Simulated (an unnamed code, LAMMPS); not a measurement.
**A ladder of settings on glassy 72SiO2-6Al2O3-22SrO (mol %) (93 atoms)**

One fixed geometry of glassy 72SiO2-6Al2O3-22SrO (mol %) (93 atoms) is solved on a ladder of settings. A setting counts as converged where the r.m.s. difference of forces stays under 1 % of the r.m.s. force.

Method: Kohn-Sham DFT, PBE, PAW (set soft_2), plane waves, in the unnamed code.

**1. The structure**

The cell holds 93 atoms: 23 Si, 4 Al, 7 Sr and 59 O. Cell: a = 11.074 Å, b = 11.074 Å, c = 11.074 Å, α = 90.0°, β = 90.0°, γ = 90.0°. 93 atoms (23 Si, 4 Al, 7 Sr, 59 O) placed at random at 2.81 g/cm³, melted at 4000 K for 10 ps at fixed volume with the Morse and Coulomb pair potential with partial charges (Pedone, Malavasi, Menziani, Cormack and Segre, J. Phys. Chem. B 110, 11780 (2006)). Quenched from 4000 K to 300 K at 10 K/ps and fixed volume, held 10 ps at zero pressure, then minimised at fixed cell.

Limits known from the start: The quench rate of 10 K/ps far exceeds what a furnace or splat quench reaches, so expect more defects and frozen-in strain than in a real sample. The network of bonds at the start is that of the classical potential that made the cell, and needn't be the one that DFT or experiment would give. Sampling is at Γ alone, for a cell whose shortest periodic width is 11 Å.

**2. How the cell was made**

A classical potential makes the cell.

This step: classical MD, Morse and Coulomb pair potential with partial charges (Pedone, Malavasi, Menziani, Cormack and Segre, J. Phys. Chem. B 110, 11780 (2006)) (LAMMPS 22 Jul 2025 - Update 4).

in.lmp

```
# melt-quench of Si23Al4Sr7O59
units metal
atom_style charge
boundary p p p
region box block 0 11.0923 0 11.0923 0 11.0923
create_box 4 box
mass 1 28.0850   # Si
mass 2 26.9815   # Al
mass 3 87.6200   # Sr
mass 4 15.9990   # O
create_atoms 1 random 23 816732 NULL overlap 1.5 maxtry 2000
create_atoms 2 random 4 816739 NULL overlap 1.5 maxtry 2000
create_atoms 3 random 7 816746 NULL overlap 1.5 maxtry 2000
create_atoms 4 random 59 816753 NULL overlap 1.5 maxtry 2000
pair_style hybrid/overlay pedone 5.5 coul/long 8.0
pair_coeff * * coul/long
pair_coeff 1 4 pedone 0.340554 2.006700 2.100000 1   # Si-O
pair_coeff 2 4 pedone 0.361581 1.900442 2.164818 0.9   # Al-O
pair_coeff 3 4 pedone 0.019623 1.886000 3.328330 3   # Sr-O
pair_coeff 4 4 pedone 0.042395 1.379316 3.618701 22   # O-O
set type 1 charge 2.4
set type 2 charge 1.8
set type 3 charge 1.2
set type 4 charge -1.2
kspace_style pppm 1.0e-4
neigh_modify delay 0 every 1 check yes
thermo_style custom step time temp pe press density
thermo_modify norm yes
timestep 0.002
thermo 100
min_style cg
minimize 1e-4 1e-4 200 2000
reset_timestep 0
velocity all create 4000 816733 mom yes dist gaussian
# [... 14 lines left out ...]
thermo 1666
fix md all npt temp 300 300 0.2 iso 0 0 2
run 5000 post no
unfix md
thermo 100
min_style cg
minimize 0 1e-3 2000 20000
write_dump all custom glass.dump id type xs ys zs modify sort id
```

Launch:

```console
lmp -in in.lmp -log none -nocite
```

Numbers of over 12 decimals in the logs are rounded to 6 here.

What it wrote:

```text
LAMMPS (22 Jul 2025 - Update 4)
Created orthogonal box = (0 0 0) to (11.0923 11.0923 11.0923)
Created 23 atoms
Created 4 atoms
Created 7 atoms
Created 59 atoms
PPPM initialization ...
  G vector (1/distance) = 0.38082846
  grid = 12 12 12
  estimated relative force accuracy = 6.2835263e-05
   Step          Time           Temp          PotEng         Press         Density
         0   0              0             -2.0929417      667844.09      2.8119955
        99   0.198          0             -15.483041     -34483.821      2.8119955
99 steps with 93 atoms
Minimization stats:
  Stopping criterion = energy tolerance
  Energy initial, next-to-last, final =
     -2.09294166184308  -15.4820761770713   -15.483040692264
  Force two-norm initial, final = 310.44866 2.0834528
  Iterations, force evaluations = 99 125
   Step          Time           Temp          PotEng         Press         Density
[... 12 lines left out ...]
[... 1 line left out ...]
5000 steps with 93 atoms
   Step          Time           Temp          PotEng         Press         Density
[... 12 lines left out ...]
185000 steps with 93 atoms
   Step          Time           Temp          PotEng         Press         Density
[... 3 lines left out ...]
    194922   389.844        265.24977     -15.601813      576.39909      2.8641303
    196000   392            329.51253     -15.601495     -6802.4649      2.8259308
5000 steps with 93 atoms
   Step          Time           Temp          PotEng         Press         Density
    196000   392            329.51253     -15.601495     -6802.5666      2.8259308
    196018   392.036        329.51253     -15.63817      -8404.7691      2.8259308
18 steps with 93 atoms
Minimization stats:
  Stopping criterion = linesearch alpha is zero
  Energy initial, next-to-last, final =
     -15.6014954817188  -15.6381697682723  -15.6381697682723
  Force two-norm initial, final = 11.055829 0.67555878
  Iterations, force evaluations = 18 69
```

**3. Plane-wave single point**

The first run fixes the reference, at a cutoff of 420 eV.

input.yaml

```yaml
crystal:
  lattice:
    - [11.07404, 0.0, 0.0]
    - [0.0, 11.07404, 0.0]
    - [0.0, 0.0, 11.07404]
  atoms:
    - { symbol: Si, position: [0.12729, 0.55876, 0.60343] }
    - { symbol: Si, position: [0.72966, 0.11387, 0.06314] }
    - { symbol: Si, position: [0.37875, 0.56299, 0.22281] }
    - { symbol: Si, position: [0.47361, 0.42284, 0.59169] }
    - { symbol: Si, position: [0.08433, 0.20772, 0.29244] }
    - { symbol: Si, position: [0.86122, 0.60518, 0.50081] }
    - { symbol: Si, position: [0.77406, 0.38116, 0.98079] }
    - { symbol: Si, position: [0.72839, 0.35505, 0.48136] }
    - { symbol: Si, position: [0.40649, 0.06458, 0.84426] }
    - { symbol: Si, position: [0.78317, 0.8122, 0.64515] }
    - { symbol: Si, position: [0.64673, 0.94806, 0.43279] }
    - { symbol: Si, position: [0.2385, 0.53692, 0.97552] }
    - { symbol: Si, position: [0.25936, 0.39808, 0.41442] }
    - { symbol: Si, position: [0.42175, 0.34706, 0.86624] }
    - { symbol: Si, position: [0.24033, 0.08647, 0.6183] }
    - { symbol: Si, position: [0.87032, 0.86993, 0.03202] }
    - { symbol: Si, position: [0.05788, 0.33382, 0.02883] }
    - { symbol: Si, position: [0.996, 0.95376, 0.56507] }
    - { symbol: Si, position: [0.81399, 0.15841, 0.32398] }
    - { symbol: Si, position: [0.29367, 0.03233, 0.34919] }
    - { symbol: Si, position: [0.85257, 0.17723, 0.67122] }
    - { symbol: Si, position: [0.22506, 0.78474, 0.25331] }
    - { symbol: Si, position: [0.37414, 0.8463, 0.01175] }
    - { symbol: Al, position: [0.53039, 0.97531, 0.19616] }
    - { symbol: Al, position: [0.0965, 0.30163, 0.75731] }
    - { symbol: Al, position: [0.69067, 0.98808, 0.83369] }
    - { symbol: Al, position: [0.94845, 0.81031, 0.31187] }
    - { symbol: Sr, position: [0.56781, 0.61223, 0.83472] }
    - { symbol: Sr, position: [0.71387, 0.65721, 0.18956] }
    - { symbol: Sr, position: [0.38355, 0.77096, 0.54403] }
    - { symbol: Sr, position: [0.15304, 0.82522, 0.80773] }
    - { symbol: Sr, position: [0.55666, 0.33606, 0.19256] }
    - { symbol: Sr, position: [0.14322, 0.05528, 0.04042] }
    - { symbol: Sr, position: [0.93401, 0.58858, 0.85354] }
    - { symbol: O, position: [0.99111, 0.9111, 0.96946] }
    - { symbol: O, position: [0.06406, 0.25258, 0.15203] }
    - { symbol: O, position: [0.4685, 0.56486, 0.60565] }
    - { symbol: O, position: [0.73872, 0.4428, 0.10384] }
    - { symbol: O, position: [0.33337, 0.97764, 0.94314] }
    - { symbol: O, position: [0.1729, 0.09015, 0.27654] }
    - { symbol: O, position: [0.18374, 0.20638, 0.66802] }
    - { symbol: O, position: [0.7846, 0.67112, 0.61152] }
    - { symbol: O, position: [0.54269, 0.02621, 0.84938] }
    - { symbol: O, position: [0.1439, 0.44532, 0.04543] }
    - { symbol: O, position: [0.33641, 0.03908, 0.71781] }
    - { symbol: O, position: [0.46958, 0.36798, 0.72839] }
    - { symbol: O, position: [0.94798, 0.25872, 0.73772] }
    - { symbol: O, position: [0.594, 0.38581, 0.51787] }
    - { symbol: O, position: [0.76642, 0.98733, 0.99061] }
    - { symbol: O, position: [0.73878, 0.28332, 0.35173] }
    - { symbol: O, position: [0.713, 0.84997, 0.76194] }
    - { symbol: O, position: [0.13271, 0.97781, 0.61501] }
    - { symbol: O, position: [0.32955, 0.44112, 0.29106] }
    - { symbol: O, position: [0.36453, 0.36725, 0.50973] }
    - { symbol: O, position: [0.39204, 0.75667, 0.90724] }
    - { symbol: O, position: [0.08769, 0.76046, 0.25974] }
    - { symbol: O, position: [0.7813, 0.26217, 0.57744] }
    - { symbol: O, position: [0.18841, 0.5016, 0.48395] }
    - { symbol: O, position: [0.33074, 0.57166, 0.0854] }
    - { symbol: O, position: [0.98492, 0.90757, 0.43144] }
    - { symbol: O, position: [0.52096, 0.95966, 0.49471] }
    - { symbol: O, position: [0.48977, 0.87146, 0.08933] }
    - { symbol: O, position: [0.16247, 0.30032, 0.36907] }
    - { symbol: O, position: [0.99074, 0.5929, 0.5612] }
    - { symbol: O, position: [0.86518, 0.69029, 0.38225] }
    - { symbol: O, position: [0.15316, 0.6347, 0.92161] }
    - { symbol: O, position: [0.51077, 0.37732, 0.9704] }
    - { symbol: O, position: [0.51657, 0.56598, 0.23722] }
    - { symbol: O, position: [0.72922, 0.87533, 0.52812] }
    - { symbol: O, position: [0.92729, 0.3772, 0.99111] }
    - { symbol: O, position: [0.95555, 0.18058, 0.34928] }
    - { symbol: O, position: [0.80571, 0.47653, 0.47295] }
    - { symbol: O, position: [0.92607, 0.854, 0.65328] }
    - { symbol: O, position: [0.26694, 0.83266, 0.11687] }
    - { symbol: O, position: [0.19314, 0.67879, 0.63944] }
    - { symbol: O, position: [0.60189, 0.09523, 0.12316] }
    - { symbol: O, position: [0.4069, 0.04951, 0.26516] }
    - { symbol: O, position: [0.26526, 0.88932, 0.34959] }
    [... 9 atom lines left out ...]
    - { symbol: O, position: [0.31286, 0.44727, 0.8844] }
    - { symbol: O, position: [0.28358, 0.08789, 0.48091] }
    - { symbol: O, position: [0.87921, 0.8662, 0.17837] }
    - { symbol: O, position: [0.11247, 0.25731, 0.91692] }
    - { symbol: O, position: [0.74557, 0.46037, 0.86693] }
    - { symbol: O, position: [0.10972, 0.4542, 0.70668] }
kpoints:
  mp_grid: { grid: [1, 1, 1] }
hamiltonian:
  xc: pbe
scf:
  occupations: { method: fermi_dirac, width: 0.05 }
output:
  forces: true
  stress: true
  populations: true
  dos:
    method: { smearing: { sigma: 0.15 } }
    de: 0.1
    projected: { site_lists: { Al: [Al], O: [O], Si: [Si], Sr: [Sr] } }
  eigenvalues: true
  write_density: true
  write_potential: true
  volumetric_format: npy
```

Launch:

```console
dft run input.yaml --threads 4 --pin off --max-ram 8192MiB --backend cpu --events-out ev --progress --plain --runs-dir out
```

What it wrote:

```text
Engine: dft, aarch64-unknown-linux-gnu
Pseudopotentials: kind: paw
Pseudopotential: Si, paw, valence charge 4, recommended cutoff 420 eV (normal), Si.paw
Pseudopotential: Al, paw, valence charge 3, recommended cutoff 420 eV (normal), Al.paw
Pseudopotential: Sr, paw, valence charge 10, recommended cutoff 420 eV (normal), Sr.paw
Pseudopotential: O, paw, valence charge 6, recommended cutoff 420 eV (normal), O.paw
[... 5 lines on functional and potentials left out ...]
Crystal: 93 atoms, lattice volume = 1358.058 Å³
Basis set: ecut = 420 eV, 26745 PW (Γ), exchange–correlation on 150×150×150 points (8 copies of the dense FFT grid, shifted against one another)
Bands: 357, of which v1, the nominal top of the filled ones, is band 264 counted from 1 (263 counted from 0)
Symmetry: 1 space group operations
Space group: P1 (ITA 1), of the structure as read, at distance tolerance 1.1e-4 Å
k-points: 1
[... 9 lines on functional and potentials left out ...]
Initial density: superposition of atomic densities (neutral atoms: chi_scale 0, normalization atom), corrected by the library's trained network
Initial wavefunctions: pseudopotential atomic-orbital guess
Functional: x = pbe(κ = 0.804, μ = 0.219515), c = pbe(β = 0.066725)
SCF iter   1: F=—  HF=-75171.037251 eV  |F-HF|=—  |Δ(HF+E_count)|=         —  Δρ=1.87e-3  dr2=4.99e-2  ethr=1.77e-3  ⟨swp⟩=7.0  Hψ=1862  notcnv=0  defer=81
preconditioner: auto → Resta (q_TF=auto, 2.331 Å⁻¹)  ε∞=3.2  [insulator: Δε(μ)=3.024 eV  Ē_g=15.537 eV  σ=0.050 eV  W_gap=1.00  n_scr=256 (ndim 8)  ℏωp=22.8 eV  f_vac=0.147  D(μ)=0.00/eV (n_scr^D=0)  ε∞_Penn≈3.2]
SCF iter   2: F=—  HF=-75171.047257 eV  |F-HF|=—  |Δ(HF+E_count)|=   1.00e-2  Δρ=9.95e-4  dr2=1.22e-2  ethr=9.45e-6  ⟨swp⟩=2.0  Hψ=673  notcnv=0  defer=81
SCF iter   3: F=—  HF=-75171.051842 eV  |F-HF|=—  |Δ(HF+E_count)|=   4.59e-3  Δρ=4.69e-4  dr2=3.77e-3  ethr=2.32e-6  ⟨swp⟩=2.0  Hψ=477  notcnv=0  defer=81
SCF iter   4: F=—  HF=-75171.052003 eV  |F-HF|=—  |Δ(HF+E_count)|=   1.60e-4  Δρ=1.29e-4  dr2=2.88e-4  ethr=7.14e-7  ⟨swp⟩=2.0  Hψ=478  notcnv=0  defer=81
SCF iter   5: F=—  HF=-75171.052062 eV  |F-HF|=—  |Δ(HF+E_count)|=   5.93e-5  Δρ=7.72e-5  dr2=7.39e-5  ethr=5.46e-8  ⟨swp⟩=2.0  Hψ=476  notcnv=0  defer=81
SCF iter   6: F=—  HF=-75171.049961 eV  |F-HF|=—  |Δ(HF+E_count)|=   2.10e-3  Δρ=2.63e-5  dr2=8.92e-6  ethr=1.40e-8  ⟨swp⟩=2.0  Hψ=507  notcnv=0  defer=81
SCF iter   7: F=—  HF=-75171.049964 eV  |F-HF|=—  |Δ(HF+E_count)|=   2.69e-6  Δρ=8.73e-6  dr2=1.06e-6  ethr=1.69e-9  ⟨swp⟩=2.0  Hψ=549  notcnv=0  defer=89
SCF iter   8: F=—  HF=-75171.049965 eV  |F-HF|=—  |Δ(HF+E_count)|=   8.65e-7  Δρ=6.32e-6  dr2=4.57e-7  ethr=2.01e-10  ⟨swp⟩=2.0  Hψ=483  notcnv=0  defer=89
SCF iter   9: F=-75171.049965 eV  HF=-75171.049965 eV  |F-HF|=1.21e-8  |Δ(HF+E_count)|=   2.13e-8  Δρ=1.37e-6  dr2=2.49e-8  ethr=1.89e-11  ⟨swp⟩=19.0  Hψ=3508  notcnv=0
SCF 1 converged in 9 iterations: F = -75171.049965 eV  dr2 = 2.49e-8
  greatest PAW one-centre occupation: 0.987 electrons in one spin orbital (limit 2), on the Sr atom at site 32 (counted from 0), in its partial waves of l = 0
WARN: The input density's exchange-correlation potential varies sharply where the density is thin. Do not read a vacuum level from v_tot or v_xc, or from such a field of the output density. On a cell that repeats whose density bears no net charge and no dipole along the vacuum's axis use v_es (v_loc + v_h of the components); [...]
SCF converged after 9 iterations
Free energy (F): -75171.049965 eV
Harris-Foulkes:  -75171.049965 eV  (|F-HF|=1.21e-8)
Internal energy: -75171.049965 eV  (E = F + TS)
E sigma→0 (E₀):  -75171.049965 eV
Fermi energy:    5.957268 eV
--- Per-component energies (eV) ---
  E_band       = -2591.301126
  E_kinetic    = 13391.750520
  E_local      = -35995.642074  (includes V_loc(G=0)·N_el)
  E_nonlocal   = 4851.796488
  E_hartree    = 12824.050869
  E_xc         = -7051.363801
  E_vxc        = -7954.517934  (∫ρ·V_xc dr)
  E_paw        = -41913.056803  (= ΣΔE_a)
  E_vpaw       = -2532.936004  (= ΣTr[D̂ρ^β])
  E_aug_tail   = 0.151412  (compensation charges beyond the density's cutoff)
  E_ewald      = -21278.736577
  E_smearing   = -0.000000  (= −TS)
  E_closure    = 0.000000  (closes the sum)
  Σ components = -75171.049965   (vs F -75171.049965, Δ=0.00e0)
--- Forces (eV/Å), atoms counted from 1 ---
  atom   1  Si    -0.21731766    -1.54279203     0.10337036
  atom   2  Si     0.51778565     0.21644508     1.18666199
  atom   3  Si    -1.94831787     0.10994297    -0.55757182
  atom   4  Si    -0.76518020     0.49118297     0.33560007
  atom   5  Si     0.59618607     0.22563221    -0.71564905
  atom   6  Si     0.65316119     1.30004597     0.21214381
  atom   7  Si     0.79377348    -0.88482135     0.83070685
  atom   8  Si     0.51603666    -1.22788561     0.84087781
  atom   9  Si     0.25417042     0.45366054     0.16263302
  atom  10  Si     1.17680372     1.58657210    -1.96819541
  atom  11  Si    -0.43815633     0.30210092    -0.00767926
  atom  12  Si     0.30896504    -1.74676193     0.97906531
  atom  13  Si     0.66207850     1.03715845     0.12213690
  atom  14  Si    -0.29594790     0.41351950     0.13253291
[...]
atom  92  O     -0.07295397     1.58405443    -1.67678646
  atom  93  O     -0.28158541     0.02961927     0.62066212
  max |Σ_I F_I| component: 5.01e-5 eV/Å
--- Stress (GPa, compression-positive) ---
        5.622603      -0.189215       0.399293
       -0.189215       3.738391       1.560055
        0.399287       1.560053       2.801208
  P = ⅓ Tr σ = 4.0541 GPa (40.541 kbar)
--- Band table (eV) ---
  k-point 0: bands = ["-30.4431", "-30.2365", "-30.1205", "-30.0430", [... 341 levels ...], "13.0561", "13.1001", "13.1588", "13.1643", "13.1875", "13.2178", "13.2451", "13.2796", "13.3777", "13.3892", "13.4380", "13.4885"]
--- Löwdin populations: 93 sites ---
  site symbol       q [e]
     0     Si      2.3055
     1     Si      2.2639
     2     Si      2.3023
[...]
92      O      6.8678
  spilling = 0.013001 (of n_electrons = 528.000000)
```

Wall time 20 s (4 threads of Arm Neoverse V2, shared host); peak memory 1.7 GiB.

The column dr2 measures how far the density is from self-consistency, as an energy; F and HF (Harris–Foulkes) agree once it is small.

The program notes that the exchange-correlation potential is rough where the density is thin.

Numbers from this run:

```yaml
free_energy: -75171.0500 eV
free_energy_per_atom: -808.2909 eV/atom
scf_cycles: 9
pressure: 4.054 GPa
r_m_s_force_component: 0.8701 eV/Å
longest_force: 3.152 eV/Å
fermi_energy: 5.957 eV
spacing_of_highest_filled_and_lowest_empty_level: 2.962 eV
spilling_of_the_projection: 0.013
```

The r.m.s. force component of 0.87 eV/Å and the pressure of 4.1 GPa set the scale for the differences below.

**4. Cutoff 200 eV**

The basis is cut, and this run measures the price in accuracy. It goes from 420 to 200 eV.

input.yaml, the sections that differ from step 3:

```yaml
output:
  forces: true
  stress: true
  populations: intrinsic
  dos:
    method: { smearing: { sigma: 0.1 } }
    de: 0.1
    projected: { site_lists: { Al: [Al], O: [O], Si: [Si], Sr: [Sr] } }
  eigenvalues: true
basis:
  ecutwfc: "200 eV"
# crystal, kpoints, hamiltonian, scf: as in step 3
```

What it wrote:

```text
Warning: basis.ecutwfc = 200 eV is below the records' recommended 420 eV, and the density's cutoff is lower with it unless basis.ecutrho_ratio is high enough to keep the records' density cutoff: compare with a run at a higher cutoff
[...]
Crystal: 93 atoms, lattice volume = 1358.058 Å³
Basis set: ecut = 200 eV, 8733 PW (Γ), exchange–correlation on 108×108×108 points (8 copies of the dense FFT grid, shifted against one another)
Bands: 357, of which v1, the nominal top of the filled ones, is band 264 counted from 1 (263 counted from 0)
Symmetry: 1 space group operations
[...]
k-points: 1
[...]
SCF iter   1: F=—  HF=-74802.233653 eV  |F-HF|=—  |Δ(HF+E_count)|=         —  Δρ=1.29e-1  dr2=9.03e1  ethr=1.77e-3  ⟨swp⟩=6.0  Hψ=1577  notcnv=0  defer=77
[...]
SCF iter  11: F=-74771.667973 eV  HF=-74771.667973 eV  |F-HF|=1.26e-8  |Δ(HF+E_count)|=   1.34e-8  Δρ=1.19e-6  dr2=2.33e-8  ethr=1.89e-11  ⟨swp⟩=15.0  Hψ=2332  notcnv=0
SCF 1 converged in 11 iterations: F = -74771.667973 eV  dr2 = 2.33e-8
[...]
SCF converged after 11 iterations
Free energy (F): -74771.667973 eV
[...]
Internal energy: -74771.667973 eV  (E = F + TS)
E sigma→0 (E₀):  -74771.667973 eV
Fermi energy:    5.876719 eV
[...]
--- Forces (eV/Å), atoms counted from 1 ---
  atom   1  Si     0.07880658    -1.20455445     0.13852623
  atom   2  Si     0.25393104     0.58947080     1.23938645
  atom   3  Si    -1.40762519     0.27414917    -0.51938003
  atom   4  Si    -0.71063250     0.81330995     0.32895952
  atom   5  Si     0.50887734     0.34880332    -0.37310626
  atom   6  Si     0.83744929     0.95380808     0.03720581
  atom   7  Si     0.15201356    -0.28941452     0.78434700
  atom   8  Si     0.39382533    -1.11436295     1.13374720
  atom   9  Si     0.68062829     0.62077004    -0.00025929
  atom  10  Si     0.76889327     1.60407216    -1.84742499
  atom  11  Si    -0.81388300     0.16871998     0.23746838
  atom  12  Si     0.07211363    -1.29207199     0.67068800
  atom  13  Si     0.47646597     1.05737707     0.36506904
  atom  14  Si     0.09791540     0.40791519     0.45570510
[...]
atom  92  O     -0.02553214     1.45642754    -1.80338761
  atom  93  O     -0.27292341     0.35496574     1.05921183
  max |Σ_I F_I| component: 4.42e-3 eV/Å
--- Stress (GPa, compression-positive) ---
        6.873542      -0.274345       0.241868
       -0.274347       5.764504       1.322216
        0.241863       1.322214       5.219974
  P = ⅓ Tr σ = 5.9527 GPa (59.527 kbar)
--- Band table (eV) ---
[...]
--- intrinsic populations: 93 sites ---
  site symbol       q [e]
     0     Si      2.2451
     1     Si      2.2060
     2     Si      2.2409
[...]
92      O      7.0011
  spilling = -0.000000 (of n_electrons = 528.000000)
```

It took 9.1 s on 4 threads; peak memory 0.77 GiB; 33 s of CPU time.

The program notes that the cutoff lies under the one recommended for these potentials.

Forces differ from the reference by 247 meV/Å r.m.s., 28 % of their size, far over a tolerance of 1 %; the energy by +4294 meV/atom, the pressure by +1.9 GPa and the gap by -0.36 eV. The setting is coarser than the default on purpose.

[end of part 1 of 3]

[Logs are printed without paths, hosts, clocks, repeated set-up lines and the standing remarks that a program may print on its own settings, such as how far it seeks lower states.]

[Hosts, paths, dates, database ids (printed as entryN), source tags and the programs' standing remarks are cut or masked in the printed files.]
